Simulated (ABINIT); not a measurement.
# A GW chain in ABINIT: PbSe (Clausthalite), part 3 of 3

Aim: the G0W0 gap of PbSe (Clausthalite) on PBE, step by step.

ABINIT 10.8.3; PBE and many-body steps on it, plane waves. Known limits of the many-body steps: not at the basis limit; model gap, bands may invert with spin-orbit coupling; screening runs away on this mesh; no spin-orbit coupling; coarse k mesh.

So far. Step 3 (Bands along the symmetry lines): The gap is 0.296 eV, as in the run before at this level. Step 4 (Empty states on the mesh, 4×4×4 mesh, 1170 bands): On this mesh the gap is 0.296 eV.

## 5. Screening, 4×4×4 mesh, 447 bands, screening to 283 eV

The RPA dielectric matrix is built and inverted for each q.

This step: RPA screening on PBE, plane waves, norm-conserving pseudopotentials.

run.abi

```
acell 3*1.0 Angstrom
rprim 
  -0.000000000000 3.060650000000 3.060650000000
  3.060650000000 0.000000000000 3.060650000000
  3.060650000000 3.060650000000 -0.000000000000
ntypat 2
znucl 82 34
natom 2
typat 1 2
xred 
  0.000000000000 0.000000000000 0.000000000000
  0.500000000000 0.500000000000 0.500000000000
pp_dirpath "pseudos"
pseudos "Pb.upf, Se.upf"
ecut 48
ngkpt 4 4 4
nshiftk 1
shiftk 0 0 0
kptopt 1
chksymbreak 0
istwfk *1
occopt 1
irdwfk 1
optdriver 3
nband 447
ecuteps 10.4
inclvkb 2
awtr 1
symchi 1
indata_prefix "in"
outdata_prefix "out"
tmpdata_prefix "tmp"
```

The run is started by

```console
OMP_NUM_THREADS=1 mpirun -n 8 abinit run.abi > log
```

Numbers of over 12 decimals in the logs are rounded to 6 here.

Output:

```text
.Version 10.8.3 of ABINIT. v10.8.2 released Aug 2026.

 Symmetries : space group Fm -3 m (#225); Bravais cF (face-center cubic)
[... echo of the input left out ...]
== DATASET  1 ==================================================================
-   mpi_nproc: 8, omp_nthreads: 1 (-1 if OMP is not activated)

--- !DatasetInfo
iteration_state: {dtset: 1, }
dimensions: {natom: 2, nkpt: 8, mband: 447, nsppol: 1, nspinor: 1, nspden: 1, mpw: 6183, }
cutoff_energies: {ecut:  48.0, pawecutdg:  -1.0, }
electrons: {nelect:   4.60000000E+01, charge:   0.00000000E+00, occopt:   1.00000000E+00, tsmear:   1.00000000E-02, }

 SCREENING: Calculation of the susceptibility and dielectric matrices

 Based on a program developped by R.W. Godby, V. Olevano, G. Onida, and L. Reining.
 Incorporated in ABINIT by V. Olevano, G.-M. Rignanese, and M. Torrent.
.Using double precision arithmetic ; gwpc =  8

[... cell and pseudopotentials left out ...]
--------------------------------------------------------------------------------

 ==== K-mesh for the wavefunctions ====
 Number of points in the irreducible wedge :     8
[... list of points left out ...]
 Together with 48 symmetry operations and time-reversal symmetry
 yields    64 points in the full Brillouin Zone.

 ==== Q-mesh for the screening function ====
 Number of points in the irreducible wedge :     8
[... list of points left out ...]
 Together with 48 symmetry operations and time-reversal symmetry
 yields    64 points in the full Brillouin Zone.

 setmesh: FFT mesh size selected  =    40x   40x   40
          total number of points  =        64000

 vcoul_init : cutoff-mode = AUXILIARY_FUNCTION
 q-points for optical limit:   1
     1)      0.000010    0.000020    0.000030

- screening: taking advantage of time-reversal symmetry
- Maximum band index for partially occupied states nbvw = 23
- Remaining bands to be divided among processors   nbcw = 424
- Number of bands treated by each node ~53

 Number of electrons calculated from density =   46.0000; Expected =   46.0000
 average of density, n =  0.118875
 r_s =    1.2617
 omega_plasma =   33.2584 [eV]

 calculating chi0 at frequencies [eV] :
  1    0.000000E+00    0.000000E+00
  2    0.000000E+00    3.325835E+01

--------------------------------------------------------------------------------
  q-point number  1        q = ( 0.000000, 0.000000, 0.000000) [r.l.u.]
--------------------------------------------------------------------------------
[... chi0 elements left out ...]
 For q-point:  0.000010 0.000020 0.000030
  dielectric constant = 107.2978
  dielectric constant without local fields = 117.0430

  Average fulfillment of the sum rule on Im[epsilon] for q-point    1 :     82.62  [%]
[... wings left out ...]
  q-point number  2        q = ( 0.250000, 0.000000, 0.000000) [r.l.u.]
--------------------------------------------------------------------------------
[... chi0 elements left out ...]
  Average fulfillment of the sum rule on Im[epsilon] for q-point    2 :     88.22  [%]

 [... 6 further q-points ...]
```

It took 7.9 min on 8 MPI ranks of Intel Xeon Platinum 8488C (Sapphire Rapids), shared host; peak memory 6.7 GiB; 63 min of CPU time.

This step gave:

```yaml
eps_infinity_with_local_fields_on_this_mesh_along_the_program_s_q_direction: 107.3
the_same_without_local_fields: 117.0
plasma_frequency: 33.26 eV
plane_waves_in_the_screening_matrix: 609
```

Local fields lower ε∞ by 8 %. The value itself is an artefact of the mesh, where one narrow direct gap carries too much weight.

## 6. Self-energy, 4×4×4 mesh, 447 bands, screening to 283 eV

The self-energy is evaluated for the states that the input lists, and the levels follow from it, in one-shot runs by the linearised quasiparticle equation.

This step: G0W0 on PBE, plane waves, norm-conserving pseudopotentials.

Changes to run.abi since step 5:

```diff
@@ -23,8 +23,17 @@
 irdwfk 1
-optdriver 3
+optdriver 4
 nband 447
+gwcalctyp 0
+ecutsigx 48
+symsigma 1
+nkptgw 2
+kptgw 
+  0.5000000000 0.0000000000 0.0000000000
+  0.0000000000 0.0000000000 0.0000000000
+bdgw 
+  21 26
+  21 26
 ecuteps 10.4
-inclvkb 2
-awtr 1
-symchi 1
+irdscr 1
+ppmodel 1
 indata_prefix "in"
```

Output:

```text
.Version 10.8.3 of ABINIT. v10.8.2 released Aug 2026.

 Symmetries : space group Fm -3 m (#225); Bravais cF (face-center cubic)
[... echo of the input left out ...]
== DATASET  1 ==================================================================
-   mpi_nproc: 8, omp_nthreads: 1 (-1 if OMP is not activated)

--- !DatasetInfo
iteration_state: {dtset: 1, }
dimensions: {natom: 2, nkpt: 8, mband: 447, nsppol: 1, nspinor: 1, nspden: 1, mpw: 6183, }
cutoff_energies: {ecut:  48.0, pawecutdg:  -1.0, }
electrons: {nelect:   4.60000000E+01, charge:   0.00000000E+00, occopt:   1.00000000E+00, tsmear:   1.00000000E-02, }

 SIGMA: Calculation of the GW corrections

 Based on a program developped by R.W. Godby, V. Olevano, G. Onida, and L. Reining.
 Incorporated in ABINIT by V. Olevano, G.-M. Rignanese, and M. Torrent.
.Using double precision arithmetic ; gwpc =  8

[... cell and pseudopotentials left out ...]
--------------------------------------------------------------------------------

 ==== K-mesh for the wavefunctions ====
 Number of points in the irreducible wedge :     8
[... list of points left out ...]
 Together with 48 symmetry operations and time-reversal symmetry
 yields    64 points in the full Brillouin Zone.

 ==== Q-mesh for screening function ====
 Number of points in the irreducible wedge :     8
[... list of points left out ...]
 Together with 48 symmetry operations and time-reversal symmetry
 yields    64 points in the full Brillouin Zone.

 vcoul_init : cutoff-mode = AUXILIARY_FUNCTION
 q-points for optical limit:   1
     1)      0.000010    0.000020    0.000030
 setmesh: FFT mesh size selected  =    54x   54x   54
          total number of points  =       157464

 Number of electrons calculated from density =   46.0000; Expected =   46.0000
 average of density, n =  0.118875
 r_s =    1.2617
 omega_plasma =   33.2584 [eV]

 === KS Band Gaps ===
  >>>> For spin  1
   Minimum direct gap =   0.2959 [eV], located at k-point      :   0.5000  0.0000  0.0000
   Fundamental gap    =   0.2959 [eV], Top of valence bands at :   0.5000  0.0000  0.0000
                                       Bottom of conduction at :   0.5000  0.0000  0.0000
 SIGMA fundamental parameters:
 PLASMON POLE MODEL  1
 number of plane-waves for SigmaX                 6183
 number of plane-waves for SigmaC and W            609
 number of plane-waves for wavefunctions          6183
 number of bands                                   447
 number of independent spin polarizations            1
 number of spinorial components                      1
 number of k-points in IBZ                           8
 number of q-points in IBZ                           8
 number of symmetry operations                      48
 number of k-points in BZ                           64
 number of q-points in BZ                           64
 number of frequencies for dSigma/dE                 9
 frequency step for dSigma/dE [eV]                0.25
 number of omega for Sigma on real axis              0
 max omega for Sigma on real axis  [eV]           0.00
 zcut for avoiding poles [eV]                     0.10

 EPSILON^-1 parameters (SCR file):
 dimension of the eps^-1 matrix on file            609
 dimension of the eps^-1 matrix used               609
 number of plane-waves for wavefunctions          6183
 number of bands                                   447
 number of q-points in IBZ                           8
 number of frequencies                               2
 number of real frequencies                          1
 number of imag frequencies                          1

 matrix elements of self-energy operator (all in [eV])

 Perturbative Calculation

--- !SelfEnergy_ee
iteration_state: {dtset: 1, }
kpoint     : [   0.500,    0.000,    0.000, ]
spin       : 1
KS_gap     :    0.296
QP_gap     :    0.461
Delta_QP_KS:    0.165
data: !SigmaeeData |
     Band     E0 <VxcDFT>   SigX SigC(E0)      Z dSigC/dE  Sig(E)    E-E0       E
       21   5.727 -13.877 -16.260   1.510   0.786  -0.272 -14.563  -0.685   5.041
       22   5.727 -13.877 -16.260   1.510   0.786  -0.272 -14.563  -0.685   5.041
       23   7.196 -14.437 -15.504   0.434   0.797  -0.254 -14.942  -0.505   6.691
       24   7.492 -10.428  -7.248  -3.598   0.812  -0.231 -10.767  -0.339   7.152
       25   8.899 -10.877  -7.330  -3.821   0.810  -0.234 -11.099  -0.222   8.677
       26   8.899 -10.877  -7.330  -3.821   0.810  -0.234 -11.099  -0.222   8.677

--- !SelfEnergy_ee
iteration_state: {dtset: 1, }
kpoint     : [   0.000,    0.000,    0.000, ]
spin       : 1
KS_gap     :    6.592
QP_gap     :    7.204
Delta_QP_KS:    0.612
data: !SigmaeeData |
     Band     E0 <VxcDFT>   SigX SigC(E0)      Z dSigC/dE  Sig(E)    E-E0       E
       21   5.319 -13.402 -15.941   1.654   0.783  -0.277 -14.095  -0.693   4.625
       22   5.319 -13.402 -15.941   1.654   0.783  -0.277 -14.095  -0.693   4.625
       23   5.319 -13.402 -15.941   1.654   0.783  -0.277 -14.095  -0.693   4.625
       24  11.911 -12.072  -7.231  -4.944   0.793  -0.261 -12.154  -0.081  11.830
       25  11.911 -12.072  -7.231  -4.944   0.793  -0.261 -12.154  -0.081  11.830
       26  11.911 -12.072  -7.231  -4.944   0.793  -0.261 -12.154  -0.081  11.830

== END DATASET(S) ==============================================================
================================================================================

 -outvars: echo values of variables after computation  --------
           etotal      0.0000000000E+00
            nband         447
             nkpt           8
          spgroup         225
 [... the other variables as echoed above ...]

 Calculation completed.
```

The job ended after 1.8 min (8 MPI ranks; peak memory 6.5 GiB).

Numbers from this step:

```
G0W0 gap on the points computed              : 0.4610 eV
starting gap on the mesh                     : 0.2961 eV
k of the valence top                         : 0.5, 0, 0
k of the conduction bottom                   : 0.5, 0, 0
Z at the valence top                         : 0.797
Z at the conduction bottom                   : 0.812
least direct G0W0 gap on the computed points : 0.4610 eV
```

The gap on the mesh goes from 0.30 eV to 0.46 eV, a correction of +0.16 eV.

Limits: finite bands, cutoff and mesh; model gap, bands may invert with spin-orbit coupling; no spin-orbit coupling; coarse k mesh. v1 is the top filled band, c1 the lowest empty one. Levels before and after the correction, in eV, zero at the valence-band top of each column:

```
           conduction bottom  valence top
Kohn-Sham               0.30         0.00
     G0W0               0.46         0.00
```

```
                     level  energy (eV)
Kohn-Sham  (0.5 0 0) v3-v2       -1.469
Kohn-Sham     (0.5 0 0) v1        0.000
Kohn-Sham     (0.5 0 0) c1        0.296
Kohn-Sham  (0.5 0 0) c2-c3        1.703
     G0W0  (0.5 0 0) v3-v2       -1.650
     G0W0     (0.5 0 0) v1        0.000
     G0W0     (0.5 0 0) c1        0.461
     G0W0  (0.5 0 0) c2-c3        1.986
```

## 7. Where the time went

Times are wall times on 8 MPI ranks of Intel Xeon Platinum 8488C (Sapphire Rapids), shared host, good to a factor of about two.

```
                          step     time  share  memory (GiB)
                  ground state     19 s    1 %          0.84
bands along the symmetry lines     31 s    2 %          0.77
      empty states on the mesh   22 min   68 %           2.4
                     screening  7.9 min   24 %           6.7
                   self-energy  1.8 min    5 %           6.5
```

## 8. Outcome

```
PBE gap              : 0.30 eV, direct
G0W0 gap on the mesh : 0.46 eV
GW settings          : 4×4×4 mesh, 447 bands, screening to 283 eV, Godby-Needs plasmon pole
known limits         : not at the basis limit; model gap, bands may invert with spin-orbit coupling; screening runs away on this mesh; no spin-orbit coupling; coarse k mesh
```

**Reading.** G0W0 moves the gap on the mesh from 0.30 eV to 0.46 eV (+0.16 eV), with Z of 0.80 and 0.81 at the edges. Local fields lower the RPA ε∞ on this mesh from 117.04 to 107.30. Only 2 of the mesh's irreducible points were corrected, so a valley elsewhere could overtake. The dearest step here is «empty states on the mesh». Bands and cutoff are finite, so the gap is not at the basis limit. The miss can reach some tenths of an eV and take either sign; the mesh is an error of its own. In the G0W0 run levels were corrected at 2 k points alone, so a gap called «on the mesh» is the least over those, and an edge elsewhere would be missed. The 4×4×4 mesh is coarse for this cell, which bears on the long-range parts of exchange and screening. Where an edge is built on 6p states of lead, bismuth or thallium, scalar-relativistic gaps usually stand too wide, by a few tenths to over one eV. With atoms this heavy and so narrow a gap, spin-orbit coupling can invert the bands. These scalar-relativistic gaps are then model values, not to be set against experiment, and a spin-orbit change taken from DFT can't simply be added. On this mesh the RPA ε∞ passes 90, more than nearly any semiconductor shows; a coarse mesh does this where one point with a narrow direct gap carries much weight. The screening is then too strong, and the G0W0 gap should not be taken as the material's.

[Paths, hosts, dates, memory and timing lines, banners, echoed tables and standing remarks are left out of the program output.]

[Logs are printed without paths, hosts, clocks, repeated set-up lines and the standing remarks that a program may print on its own settings, such as how far it seeks lower states.]

[Runs of the session that timed out or met a known fault of the program may be left out.]

[Hosts, paths, dates, database ids (printed as entryN), source tags and the programs' standing remarks are cut or masked in the printed files.]

[G0W0 gaps are taken among the corrected bands and points alone; a level outside them can change the order at an edge.]

[Where the unnamed code stands beside ABINIT at settings called matched, ABINIT's density can come from a denser mesh and the files from another edition; pairs whose starting gaps differed by over 0.03 eV were left out, so agreement reads better than it is.]
